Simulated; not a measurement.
## Ta_Al in AlN (F-43m), charge +1

Aim: the structure, spin and electronic states of Ta_Al in AlN (F-43m) with charge +1. The model is a cell of 54 host atoms with 1 Al taken out and 1 Ta put in.

Method: plane-wave PAW DFT, r2SCAN; relaxation and single points of a defect supercell at fixed charge in a uniform background.

## Step 1: The starting structure

The cell holds 54 atoms: 26 Al, 27 N and 1 Ta. Its edges and angles: a = 9.269 Å, b = 9.269 Å, c = 9.269 Å, α = 60.0°, β = 60.0°, γ = 60.0°. It derives from AlN (space group F-43m). Nearest the centre at fractional (0.333, 0.667, 0.667): Ta35 at 0.00 Å, N34 at 1.89 Å, N30 at 1.89 Å, N18 at 1.89 Å, N36 at 1.89 Å, Al23 at 3.09 Å, Al31 at 3.09 Å, Al5 at 3.09 Å. The cell carries charge +1.

Structure file:

```xyz
54
Lattice="0.0000 6.5542 6.5542 6.5542 0.0000 6.5542 6.5542 6.5542 0.0000" Properties=species:S:1:pos:R:3 pbc="T T T"
Al    0.0000    0.0000    0.0000
N     1.0924    1.0924    1.0924
Al    2.1847    2.1847    0.0000
N     3.2771    3.2771    1.0924
Al    4.3695    4.3695    0.0000
N     5.4618    5.4618    1.0924
Al    2.1847    0.0000    2.1847
N     3.2771    1.0924    3.2771
Al    4.3695    2.1847    2.1847
N     5.4618    3.2771    3.2771
Al    6.5542    4.3695    2.1847
N     7.6466    5.4618    3.2771
Al    4.3695    0.0000    4.3695
N     5.4618    1.0924    5.4618
Al    6.5542    2.1847    4.3695
N     7.6466    3.2771    5.4618
Al    8.7389    4.3695    4.3695
N     9.8313    5.4618    5.4618
Al    0.0000    2.1847    2.1847
N     1.0924    3.2771    3.2771
Al    2.1847    4.3695    2.1847
N     3.2771    5.4618    3.2771
Al    4.3695    6.5542    2.1847
N     5.4618    7.6466    3.2771
Al    2.1847    2.1847    4.3695
N     3.2771    3.2771    5.4618
Al    4.3695    4.3695    4.3695
N     5.4618    5.4618    5.4618
Al    6.5542    6.5542    4.3695
N     7.6466    7.6466    5.4618
Al    4.3695    2.1847    6.5542
N     5.4618    3.2771    7.6466
Al    6.5542    4.3695    6.5542
N     7.6466    5.4618    7.6466
Ta    8.7389    6.5542    6.5542
N     9.8313    7.6466    7.6466
Al    0.0000    4.3695    4.3695
N     1.0924    5.4618    5.4618
Al    2.1847    6.5542    4.3695
N     3.2771    7.6466    5.4618
Al    4.3695    8.7389    4.3695
N     5.4618    9.8313    5.4618
Al    2.1847    4.3695    6.5542
N     3.2771    5.4618    7.6466
Al    4.3695    6.5542    6.5542
N     5.4618    7.6466    7.6466
Al    6.5542    8.7389    6.5542
N     7.6466    9.8313    7.6466
Al    4.3695    4.3695    8.7389
N     5.4618    5.4618    9.8313
Al    6.5542    6.5542    8.7389
N     7.6466    7.6466    9.8313
Al    8.7389    8.7389    8.7389
N     9.8313    9.8313    9.8313
```

Known beforehand: the electronic dielectric constant, 4.64, and the static one, 8.51, computed on the host (DFPT, PBEsol, on the r2SCAN cell), and a cell off the functional's own equilibrium shifts the ionic part.

The cell's shortest repeat is 9.3 Å.

The total moment is held at 1 μB.

## Step 2: Geometry, r2SCAN

Each atom starts 0.05 Å or so off its site in a random direction: a symmetric start keeps its symmetry, and would miss off-centre moves and Jahn–Teller distortions. Forces are taken at one point at (¼, ¼, ¼). The cell holds 1 electron fewer than the neutral one, with a uniform background that keeps it neutral on the whole. The electron count is odd, so at least one spin is unpaired; this run locks the moment at 1 μB.

Contents of qp1_M1.relax/input.yaml:

```yaml
crystal:
  lattice:
    - [0.0, 2.18472995, 2.18472995]
    - [2.18472995, 0.0, 2.18472995]
    - [2.18472995, 2.18472995, 0.0]
  atoms:
    - { symbol: Al, position: [0.0, 0.0, 0.0] }
    - { symbol: "N", position: [0.25, 0.25, 0.25] }
  supercell: [3, 3, 3]
  defects: [{ substitution: { at: 34, symbol: Ta } }]
total_charge: 1
basis:
  ecutwfc: 500
  xc_grid: 2
hamiltonian:
  xc: r2scan
  pseudopotentials: { kind: paw, paw: { folder: soft_1 } }
kpoints:
  mp_grid: { grid: [1, 1, 1], shift: [0.25, 0.25, 0.25] }
magnetization:
  spin_polarized: true
  initial_magnetization: 1
  spin_locking: { lock_magnetization: hard }
scf:
  occupations: { method: fixed }
  max_iter: 60
output:
  forces: true
  charged_corrections: { epsilon: 4.64, static_epsilon: 8.51 }
relax:
  f_tol: 0.02
  max_steps: 80
  random_displacement: { amplitude: 0.05, seed: 9313 }
checkpoint:
  write: "../qp1_M1.relax.run"
  compress: false
  write_wavefunctions: true
  write_every: 100000
```

Started as:

```sh
dft run input.yaml --threads 4 --pin off --max-ram 7536MiB --backend cpu --events-out ev --progress --plain --runs-dir out
```

Numbers of over 12 decimals in the logs are rounded to 6 here.

The log of the run:

```text
[... repeated set-up lines and file paths are left out, and long positions are rounded to six places ...]
Warning: This run holds its total moment fixed (magnetization.spin_locking.lock_magnetization: hard) and mixes its density by anderson or broyden (scf.mixing.algorithm, typed or taken by auto). [...]
Engine: dft, aarch64-unknown-linux-gnu
Pseudopotentials: kind: paw
Pseudopotential: Al, paw, valence charge 3, recommended cutoff 500 eV (meta_gga), soft_1/Al.paw
Pseudopotential: N, paw, valence charge 5, recommended cutoff 500 eV (meta_gga), soft_1/N.paw
Pseudopotential: Ta, paw, valence charge 13, recommended cutoff 500 eV (meta_gga), soft_1/Ta.paw
Functional definition: r2SCAN
  parameter k0 = 0.174
  parameter k1 = 0.065
  parameter a1 = 4.9479
  exchange = r2scan_x(k0 = k0, k1 = k1, a1 = a1)
  correlation = r2scan_c
Crystal: 54 atoms, lattice volume = 563.102 Å³
Basis set: ecut = 500 eV, 14331 PW (Γ), exchange–correlation on 144×144×144 points (8 copies of the dense FFT grid, shifted against one another)
Bands: 167, of which v1, the nominal top of the filled ones, is band 113 counted from 1 (112 counted from 0)
Symmetry: 1 space group operations
k-points: 1
Non-local potential: Al, projectors of the file, l = 0: 2, l = 1: 2, l = 2: 1
Non-local potential: N, projectors of the file, l = 0: 2, l = 1: 2, l = 2: 1
Non-local potential: Ta, projectors of the file, l = 0: 3, l = 1: 2, l = 2: 2, l = 3: 1
PAW form: soft (Blöchl's): semilocal exchange-correlation on the pseudo side does not see the compensation charge
PAW frozen core: Al, regenerated for the run's functional (the file was generated under x = pbe(κ = 0.804, μ = 0.219515), c = pbe(β = 0.066725))
PAW frozen core: N, regenerated for the run's functional (the file was generated under x = pbe(κ = 0.804, μ = 0.219515), c = pbe(β = 0.066725))
PAW frozen core: Ta, regenerated for the run's functional (the file was generated under x = pbe(κ = 0.804, μ = 0.219515), c = pbe(β = 0.066725))
PAW one-centre angular grid: Al, 302 points (default); XC on 160 Gauss nodes
PAW one-centre angular grid: N, 302 points (default); XC on 160 Gauss nodes
PAW one-centre angular grid: Ta, 590 points (default); XC on 160 Gauss nodes
Initial density: superposition of atomic densities (chi_scale 0.1, normalization cell, long waves kept (reshape's long-wave potential 0.21 eV rms))
Starting moments: Σ|m| = 1 μB on 54 of 54 sites
Initial wavefunctions: pseudopotential atomic-orbital guess
Functional: x = r2scan, c = r2scan; τ floored in thin density (d = 2e-4 eV/Å³)
SCF iter   1: F=—  HF=-34505.277370 eV  |F-HF|=—  |Δ(HF+E_count)|=         —  Δρ=6.96e-2 (↑6.96e-2 ↓6.96e-2)  dr2=1.35e2  dr2_τ=3.82e0  dr2_m=2.50e-1  M=1.000 μB ∫|m|=1.011 μB  β_m=1.20  ethr=3.10e-3  ⟨swp⟩=4.0  Hψ=1142  notcnv=0  defer=100
preconditioner: auto → Resta (q_TF=auto, 2.341 Å⁻¹)  ε∞=3.4  [insulator: Δε(μ)=0.090 eV  Ē_g=14.939 eV  n_scr=112 (ndim 8)  ℏωp=23.1 eV  f_vac=0.000  ε∞_Penn≈3.4]
spin=Collinear: Resta preconditioning applied to the charge; magnetization (m = ρ↑ − ρ↓) channel mixes plain (no charge-response kernel on spin).
SCF iter   2: F=—  HF=-34478.595769 eV  |F-HF|=—  |Δ(HF+E_count)|=    2.67e1  Δρ=3.66e-2 (↑3.62e-2 ↓3.66e-2)  dr2=3.83e1  dr2_τ=2.96e-1  dr2_m=4.70e-3  M=1.000 μB ∫|m|=1.095 μB  β_m=1.20  ethr=3.10e-3  ⟨swp⟩=3.0  Hψ=589  notcnv=0  defer=103  κ⁻¹=1.0e0(r=1)
SCF iter   3: F=—  HF=-34473.658627 eV  |F-HF|=—  |Δ(HF+E_count)|=    4.94e0  Δρ=1.79e-2 (↑1.78e-2 ↓1.79e-2)  dr2=4.65e0  dr2_τ=5.06e-2  dr2_m=3.73e-3  M=1.000 μB ∫|m|=1.139 μB  β_m=1.20  ethr=3.10e-3  ⟨swp⟩=3.0  Hψ=527  notcnv=0  defer=102  κ⁻¹=6.7e-2(r=2)
SCF iter   4: F=—  HF=-34474.175219 eV  |F-HF|=—  |Δ(HF+E_count)|=   5.17e-1  Δρ=1.19e-2 (↑1.19e-2 ↓1.19e-2)  dr2=1.57e0  dr2_τ=2.37e-2  dr2_m=1.80e-3  M=1.000 μB ∫|m|=1.139 μB  β_m=1.20  ethr=2.07e-3  ⟨swp⟩=2.5  Hψ=410  notcnv=0  defer=101  κ⁻¹=6.8e-3(r=3)
SCF iter   5: F=—  HF=-34474.323078 eV  |F-HF|=—  |Δ(HF+E_count)|=   1.48e-1  Δρ=2.81e-3 (↑2.40e-3 ↓2.81e-3)  dr2=1.26e-1  dr2_τ=1.84e-3  dr2_m=1.43e-3  M=1.000 μB ∫|m|=1.151 μB  β_m=1.20  ethr=6.97e-4  ⟨swp⟩=2.0  Hψ=417  notcnv=0  defer=102  κ⁻¹=6.6e-4(r=4)
SCF iter   6: F=—  HF=-34474.344448 eV  |F-HF|=—  |Δ(HF+E_count)|=   2.14e-2  Δρ=8.92e-4 (↑8.92e-4 ↓8.73e-4)  dr2=8.48e-3  dr2_τ=2.81e-4  dr2_m=7.97e-4  M=1.000 μB ∫|m|=1.143 μB  β_m=1.20  ethr=5.60e-5  ⟨swp⟩=3.0  Hψ=471  notcnv=0  defer=105  κ⁻¹=1.8e-4(r=5)
SCF iter   7: F=—  HF=-34474.349509 eV  |F-HF|=—  |Δ(HF+E_count)|=   5.06e-3  Δρ=6.77e-4 (↑6.77e-4 ↓6.11e-4)  dr2=4.90e-3  dr2_τ=1.02e-4  dr2_m=1.85e-4  M=1.000 μB ∫|m|=1.136 μB  β_m=1.20  ethr=3.77e-6  ⟨swp⟩=2.0  Hψ=563  notcnv=0  defer=105  κ⁻¹=2.3e-5(r=6)
SCF iter   8: F=—  HF=-34474.351060 eV  |F-HF|=—  |Δ(HF+E_count)|=   1.55e-3  Δρ=3.90e-4 (↑3.90e-4 ↓3.81e-4)  dr2=1.88e-3  dr2_τ=2.86e-5  dr2_m=7.56e-6  M=1.000 μB ∫|m|=1.132 μB  β_m=1.20  ethr=2.18e-6  ⟨swp⟩=2.5  Hψ=472  notcnv=0  defer=105  κ⁻¹=4.6e-6(r=7)
SCF iter   9: F=—  HF=-34474.351479 eV  |F-HF|=—  |Δ(HF+E_count)|=   4.19e-4  Δρ=1.73e-4 (↑1.63e-4 ↓1.73e-4)  dr2=3.80e-4  dr2_τ=5.95e-6  dr2_m=7.64e-6  M=1.000 μB ∫|m|=1.131 μB  β_m=1.20  ethr=8.34e-7  ⟨swp⟩=2.0  Hψ=471  notcnv=0  defer=105  κ⁻¹=2.0e-6(r=8)
SCF iter  10: F=—  HF=-34474.351670 eV  |F-HF|=—  |Δ(HF+E_count)|=   1.91e-4  Δρ=6.06e-5 (↑6.06e-5 ↓5.58e-5)  dr2=5.44e-5  dr2_τ=7.17e-7  dr2_m=1.80e-6  M=1.000 μB ∫|m|=1.131 μB  β_m=1.20  ethr=1.69e-7  ⟨swp⟩=2.0  Hψ=471  notcnv=0  defer=105  κ⁻¹=1.4e-6(r=8)
SCF iter  11: F=—  HF=-34474.351682 eV  |F-HF|=—  |Δ(HF+E_count)|=   1.29e-5  Δρ=3.61e-5 (↑3.61e-5 ↓3.48e-5)  dr2=1.99e-5  dr2_τ=1.99e-7  dr2_m=2.03e-7  M=1.000 μB ∫|m|=1.130 μB  β_m=1.20  ethr=2.42e-8  ⟨swp⟩=2.0  Hψ=430  notcnv=0  defer=105  κ⁻¹=3.7e-6(r=8)
SCF iter  12: F=—  HF=-34474.351684 eV  |F-HF|=—  |Δ(HF+E_count)|=   1.44e-6  Δρ=1.48e-5 (↑1.24e-5 ↓1.48e-5)  dr2=2.26e-6  dr2_τ=5.81e-8  dr2_m=1.15e-7  M=1.000 μB ∫|m|=1.130 μB  β_m=1.20  ethr=4.44e-9  ⟨swp⟩=3.0  Hψ=792  notcnv=0  κ⁻¹=1.3e-6(r=8)
SCF iter  13: F=—  HF=-34474.351685 eV  |F-HF|=—  |Δ(HF+E_count)|=   9.10e-7  Δρ=9.78e-6 (↑9.78e-6 ↓7.13e-6)  dr2=7.41e-7  dr2_τ=2.21e-8  dr2_m=5.28e-8  M=1.000 μB ∫|m|=1.130 μB  β_m=1.20  ethr=1.00e-9  ⟨swp⟩=3.0  Hψ=753  notcnv=0  κ⁻¹=3.3e-6(r=8)
SCF iter  14: F=-34474.351685 eV  HF=-34474.351685 eV  |F-HF|=3.22e-8  |Δ(HF+E_count)|=   2.13e-7  Δρ=8.75e-6 (↑8.75e-6 ↓6.04e-6)  dr2=6.08e-7  dr2_τ=1.16e-8  dr2_m=2.35e-8  M=1.000 μB ∫|m|=1.130 μB  ethr=3.29e-10  ⟨swp⟩=3.0  Hψ=676  notcnv=0
SCF 1 converged in 14 iterations: F = -34474.351685 eV  dr2 = 6.08e-7
  greatest PAW one-centre occupation: 1.000 electrons in one spin orbital (limit 2), on the Ta atom at site 34 (counted from 0), in its partial waves of l = 0
relax step   1: F+E_penalty+E_count = -34474.35168492 eV  Δ(F+E_penalty+E_count) = +0.000e0 eV  max|allowed force component| = 2.492e0 eV/Å  Δτ_max = 0.0000 Å  (14 SCF iters, dr2 threshold 1.00e-5 eV, accepted)
[... the SCF cycles and remarks between the steps are left out from here to the last step ...]
relax step   2: F+E_penalty+E_count = -34476.27062619 eV  Δ(F+E_penalty+E_count) = -1.919e0 eV  max|allowed force component| = 1.024e0 eV/Å  Δτ_max = 0.1056 Å  (9 SCF iters, dr2 threshold 1.00e-4 eV, accepted)
relax step   3: F+E_penalty+E_count = -34476.53722758 eV  Δ(F+E_penalty+E_count) = -2.666e-1 eV  max|allowed force component| = 2.083e0 eV/Å  Δτ_max = 0.2000 Å  (8 SCF iters, dr2 threshold 6.55e-5 eV, accepted)
relax step   4: F+E_penalty+E_count = -34476.72033042 eV  Δ(F+E_penalty+E_count) = -1.831e-1 eV  max|allowed force component| = 2.826e-1 eV/Å  Δτ_max = 0.1317 Å  (7 SCF iters, dr2 threshold 1.00e-4 eV, accepted)
relax step   5: F+E_penalty+E_count = -34476.73401475 eV  Δ(F+E_penalty+E_count) = -1.368e-2 eV  max|allowed force component| = 8.074e-2 eV/Å  Δτ_max = 0.0130 Å  (8 SCF iters, dr2 threshold 4.99e-6 eV, accepted)
relax step   6: F+E_penalty+E_count = -34476.73573569 eV  Δ(F+E_penalty+E_count) = -1.721e-3 eV  max|allowed force component| = 1.690e-2 eV/Å  Δτ_max = 0.0086 Å  (8 SCF iters, dr2 threshold 4.07e-7 eV, accepted)
iter 1 solved again at ethr=3.70e-11 eV; its pass at ethr=3.10e-3 eV (dr2=8.32e-8 eV) is discarded
SCF iter   1: F=—  HF=-34476.735736 eV  |F-HF|=—  |Δ(HF+E_count)|=         —  Δρ=2.26e-6 (↑2.26e-6 ↓2.05e-6)  dr2=8.33e-8  dr2_τ=8.42e-10  dr2_m=1.09e-9  M=1.000 μB ∫|m|=1.143 μB  β_m=1.20  ethr=3.70e-11  ⟨swp⟩=1.0  Hψ=786  notcnv=0  defer=92
SCF iter   2: F=-34476.735736 eV  HF=-34476.735736 eV  |F-HF|=1.41e-8  |Δ(HF+E_count)|=   1.54e-8  Δρ=1.63e-6 (↑1.63e-6 ↓1.56e-6)  dr2=4.91e-8  dr2_τ=3.46e-10  dr2_m=8.64e-11  M=1.000 μB ∫|m|=1.143 μB  ethr=3.70e-11  ⟨swp⟩=2.0  Hψ=724  notcnv=0
SCF 7 converged in 2 iterations: F = -34476.735736 eV  dr2 = 4.91e-8
relax step   7: F+E_penalty+E_count = -34476.73573571 eV  Δ(F+E_penalty+E_count) = -1.372e-8 eV  max|allowed force component| = 1.689e-2 eV/Å  Δτ_max = 0.0000 Å  (2 SCF iters, accepted)
NSCF: frozen V_eff on 1 k-points
the band table was solved once a step of the walk had ended and its energy, with any forces and stress, was formed, with the checks that follow a solve (1923 applications of the Hamiltonian). They found nothing against the state; [...]
iter 1 solved again at ethr=2.18e-11 eV; its pass at ethr=3.10e-3 eV (dr2=4.89e-8 eV) is discarded
SCF iter   1: F=—  HF=-34476.735736 eV  |F-HF|=—  |Δ(HF+E_count)|=         —  Δρ=1.63e-6 (↑1.63e-6 ↓1.56e-6)  dr2=4.90e-8  dr2_τ=3.47e-10  dr2_m=8.74e-11  M=1.000 μB ∫|m|=1.143 μB  β_m=1.20  ethr=2.18e-11  ⟨swp⟩=1.0  Hψ=934  notcnv=0
SCF iter   2: F=-34476.735736 eV  HF=-34476.735736 eV  |F-HF|=1.06e-8  |Δ(HF+E_count)|=   9.27e-9  Δρ=1.23e-6 (↑1.23e-6 ↓1.20e-6)  dr2=2.99e-8  dr2_τ=1.91e-10  dr2_m=9.73e-12  M=1.000 μB ∫|m|=1.143 μB  ethr=2.18e-11  ⟨swp⟩=2.5  Hψ=568  notcnv=0
SCF 8 converged in 2 iterations: F = -34476.735736 eV  dr2 = 2.99e-8
NSCF: frozen V_eff on 1 k-points
the band table was solved once a step of the walk had ended and its energy, with any forces and stress, was formed, with the checks that follow a solve (1304 applications of the Hamiltonian). They found nothing against the state; [...]
SCF converged after 2 iterations
Stability not checked: this state was not tested for a lower state beside it, because the mixer in use, unlike msr1, does not test its closes by its own steps (another_mixer; see scf.mixing.algorithm and scf.lower_state_search)
Magnetization: 1.0000 μB (113.0000 up, 112.0000 down)
Absolute magnetization: 1.1471 μB (∫|ρ↑−ρ↓|, with the PAW one-centre terms)
Spin contamination: 0.0047 ħ² per cell (⟨S²⟩ above its minimum at these occupations)
Per-site moments (μB) at R_I (Å): [(0.000220132, 0.776945), (1.789464973895443e-5, 0.777523), (0.000270909, 0.778202), [... 51 left out ...]
Free energy (F): -34476.735736 eV
Harris-Foulkes:  -34476.735736 eV  (|F-HF|=1.06e-8)
Internal energy: -34476.735736 eV  (E = F + TS)
E sigma→0 (E₀):  -34476.735736 eV
Fermi energy:    10.354480 (↑ 10.354480, ↓ 7.087521) eV
--- Per-component energies (eV) ---
  E_band       = 123.992298
  E_kinetic    = 4628.654052
  E_local      = -6885.672599  (includes V_loc(G=0)·N_el)
  E_nonlocal   = 1156.576210
  E_hartree    = 2603.755685
  E_xc         = -2861.283157
  E_vxc        = -3397.737111  (∫ρ·V_xc dr)
  E_paw        = -24192.958693  (= ΣΔE_a)
  E_vpaw       = -765.820825  (= ΣTr[D̂ρ^β])
  E_aug_tail   = -0.000089  (compensation charges beyond the density's cutoff)
  E_vtau       = 180.478935  (kinetic-family band-sum trace: ∫τ·v_τ [+ j·A + Jᵃ·Aᵃ] dr)
  E_ewald      = -8922.689548
  E_core_change = -3.117598  (= ΣΔE_core)
  E_smearing   = -0.000000  (= −TS)
  E_closure    = -0.000000  (closes the sum)
  E_deformation_potential = 17.625082  (in the stress; not in F)
  Σ components = -34476.735736   (vs F -34476.735736, Δ=0.00e0)
--- Forces (eV/Å), atoms counted from 1 ---
  atom   1  Al     0.00177776    -0.00373285    -0.00507789
  atom   2  N      0.00056009     0.00025328     0.00840384
  [... 2 atoms left out ...]
  atom   5  Al    -0.00185858    -0.00334050     0.00262624
  [... 7 atoms left out ...]
  atom  13  Al    -0.00259543     0.00321451     0.00268240
  [... 4 atoms left out ...]
  atom  18  N      0.00949379    -0.00226710    -0.00290487
  [... 4 atoms left out ...]
  atom  23  Al    -0.00073917    -0.00160650     0.00083136
  [... 6 atoms left out ...]
  atom  30  N     -0.00194076    -0.00123538    -0.00684426
  atom  31  Al    -0.00032759    -0.00738563    -0.00222329
  [... 2 atoms left out ...]
  atom  34  N      0.00235133    -0.00564598    -0.00294960
  atom  35  Ta    -0.01034740     0.00591497     0.00698589
  atom  36  N      0.00461533    -0.00714100    -0.00917713
  [... 16 atoms left out ...]
  atom  53  Al    -0.00548252    -0.00358275     0.00192394
  [... 1 atom left out ...]
  max |Σ_I F_I| component: 8.41e-3 eV/Å
--- Charged-cell corrections in eV (Makov–Payne, q = +1.000 e, ε = 8.510) ---
  F (periodic)     = -34476.735736  (uncorrected; the corrections below are reported, never added to it)
  E_corr1          = +0.295917  (monopole, q²α_M/2εL)
  F Makov-Payne    = -34476.439819  (F + E_corr1; no measured alignment; for a localised charge, not one spread in a band: unchecked)
  no potential alignment in this run, which stands beside a crystal: run the host's input off dft write-host-input, and read the two finished runs by dft place-levels (neither reads a slab, a wire or a sheet, whose cell leaves a vacuum)
--- Band table (eV) ---
  k-point 0 ↑: bands = ["-60.9658", "-27.1961", "-27.0672", "-27.0258", [... 159 left out ...] "18.5122", "18.5662", "18.6391", "18.6990"]
  k-point 0 ↓: bands = ["-60.7088", "-27.0747", "-26.5990", "-26.4682", [... 159 left out ...] "18.5541", "18.5829", "18.6714", "18.7537"]
--- Relaxed structure (7 steps of the walk, 7 accepted, 0 SCFs on fresh bases) ---
  F+E_penalty+E_count = -34476.73573571 eV   max|allowed force component| = 1.689e-2 eV/Å
  atoms:
    - { symbol: Al, position: [-0.000595, -0.000244, 0.000310] }
    - { symbol: N, position: [0.083440, 0.082499, 0.083101] }
    [... 2 atoms left out ...]
    - { symbol: Al, position: [-0.006430, 0.009872, 0.663776] }
    [... 7 atoms left out ...]
    - { symbol: Al, position: [-0.006475, 0.663205, 0.010483] }
    [... 4 atoms left out ...]
    - { symbol: N, position: [0.064170, 0.756777, 0.757382] }
    [... 4 atoms left out ...]
    - { symbol: Al, position: [0.331801, 0.009131, 0.663984] }
    [... 6 atoms left out ...]
    - { symbol: N, position: [0.422404, 0.410866, 0.744911] }
    - { symbol: Al, position: [0.331826, 0.663403, 0.009747] }
    [... 2 atoms left out ...]
    - { symbol: N, position: [0.422421, 0.744370, 0.411372] }
    - { symbol: Ta, position: [0.318227, 0.679462, 0.679994] }
    - { symbol: N, position: [0.420609, 0.755849, 0.756441] }
    [... 16 atoms left out ...]
    - { symbol: Al, position: [0.673496, 0.664714, 0.665307] }
    [... 1 atom left out ...]
```

Elapsed: 2.4 min, on 4 threads of Arm Neoverse V1, shared host; peak memory 1.9 GiB.

The steps of the relaxation:

| step | energy less that of the first step (eV) | largest force component (eV/Å) |
| --- | --- | --- |
| 1 | 0.0000 | 2.4921 |
| 2 | -1.9189 | 1.0235 |
| 3 | -2.1855 | 2.0832 |
| 4 | -2.3686 | 0.2826 |
| 5 | -2.3823 | 0.0807 |
| 6 | -2.3841 | 0.0169 |
| 7 | -2.3841 | 0.0169 |

The atoms that moved most (Å, from the sites as typed, ahead of the random displacement, the mean shift of all atoms taken out):

| atom | dx | dy | dz | length |
| --- | --- | --- | --- | --- |
| Ta35 | 0.173 | -0.011 | -0.011 | 0.174 |
| N18 | 0.094 | -0.076 | -0.077 | 0.144 |
| N36 | 0.082 | 0.069 | 0.069 | 0.127 |
| Al13 | 0.048 | 0.027 | -0.061 | 0.082 |
| Al5 | 0.047 | -0.060 | 0.027 | 0.081 |
| Al31 | 0.044 | 0.055 | -0.027 | 0.075 |
| Al23 | 0.044 | -0.027 | 0.054 | 0.075 |
| N34 | -0.070 | 0.004 | 0.005 | 0.070 |

The largest force component ends at 0.0169 eV/Å, within the tolerance of 0.02 eV/Å. The energy fell by 2.38 eV, counted from the randomly displaced start.

Neighbours of Ta35 at the end:

| atom | distance (Å) |
| --- | --- |
| N18 | 1.926 |
| N36 | 1.936 |
| N30 | 2.042 |
| N34 | 2.043 |
| Al5 | 3.039 |
| Al13 | 3.039 |
| Al23 | 3.048 |
| Al31 | 3.048 |
| Al21 | 3.094 |
| Al25 | 3.095 |

[end of part 1 of 2]

[Logs are printed without paths, hosts, clocks, repeated set-up lines and the standing remarks that a program may print on its own settings, such as how far it seeks lower states.]

[Hosts, paths, dates, database ids (printed as entryN), source tags and the programs' standing remarks are cut or masked in the printed files.]

[A defect's name tells the site on which it was built; relaxed atoms can leave that site.]

[For some hosts the program warned that the k-mesh of the response run may be too coarse for force constants and the static dielectric constant; such warnings are not shown here.]
